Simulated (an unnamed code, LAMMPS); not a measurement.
# Settings and their price: glassy 65SiO2-8Al2O3-28SrO (mol %) (115 atoms)

Density of this cell: 3.07 g/cm³. The cell holds 115 atoms: 26 Si, 6 Al, 11 Sr and 72 O. Cell: a = 11.766 Å, b = 11.766 Å, c = 11.766 Å, α = 90.0°, β = 90.0°, γ = 90.0°. 115 atoms (26 Si, 6 Al, 11 Sr, 72 O) placed at random at 2.97 g/cm³, melted at 4000 K for 10 ps at fixed volume with the Morse and Coulomb pair potential with partial charges (Pedone, Malavasi, Menziani, Cormack and Segre, J. Phys. Chem. B 110, 11780 (2006)). Quenched from 4000 K to 300 K at 20 K/ps and fixed volume, held 10 ps at zero pressure.

Geometry: as built.

Reference run: Kohn-Sham DFT, PBE, PAW (set soft_2), plane waves (unnamed code), cutoff 420 eV, Γ point, gaussian smearing of 0.05 eV.

| Property | Result |
| --- | --- |
| r.m.s. force component | 1.281 eV/Å |
| pressure | 4.2 GPa |
| gap (highest filled to lowest empty level) | 3.116 eV |
| SCF cycles | 9 |
| time | 23 s on 4 threads of Intel Xeon Platinum 8488C (Sapphire Rapids), shared host |

Q: Estimate how much each variant changes the results, and its time and memory.
- functional HSE06
- functional r2SCAN (500 eV)
- functional LDA
- functional PBE0
- functional PBEsol
- basis.ecutrho_ratio = 8

Each row is set against the plane-wave reference (Kohn-Sham DFT, PBE, PAW (set soft_2), plane waves; r.m.s. force component 1.28 eV/Å). Energies are set beside the reference only for runs with its functional, potentials and electron count. Times are for 4 threads of Intel Xeon Platinum 8488C (Sapphire Rapids), shared host. The reference's time includes grids, which some other runs skip.

```csv
run,"Δ force, r.m.s. (meV/Å)",share of r.m.s. force (%),Δ energy (meV/atom),Δ pressure (GPa),Δ gap (eV),cycles,time,host memory (GiB)
reference,-,-,-,-,-,9,23 s,2.3
functional HSE06,176,13.8,-,-4.23,1.53,16,5.2 min,5.8
functional r2SCAN (500 eV),147,11.5,-,-4.26,0.502,10,48 s,4.8
functional LDA,160,12.5,-,-6.91,-0.204,10,20 s,2.2
functional PBE0,179,14.0,-,-4.33,2.29,17,5.4 min,5.8
functional PBEsol,50.1,3.92,-,-2.90,-0.0673,10,21 s,2.3
basis.ecutrho_ratio = 8,0.009,7.0e-4,-0.0031,0,0,9,24 s,3.3
```

Among the changes of functional, dispersion, potentials or spin set against this reference, functional PBE0 moves the forces most, by 179 meV/Å r.m.s. (14 %). The setting basis.ecutrho_ratio = 8 changes forces by 0.009 meV/Å r.m.s. The gap changes by +1.53 eV with HSE06. 

[Logs are printed without paths, hosts, clocks, repeated set-up lines and the standing remarks that a program may print on its own settings, such as how far it seeks lower states.]

[Hosts, paths, dates, database ids (printed as entryN), source tags and the programs' standing remarks are cut or masked in the printed files.]
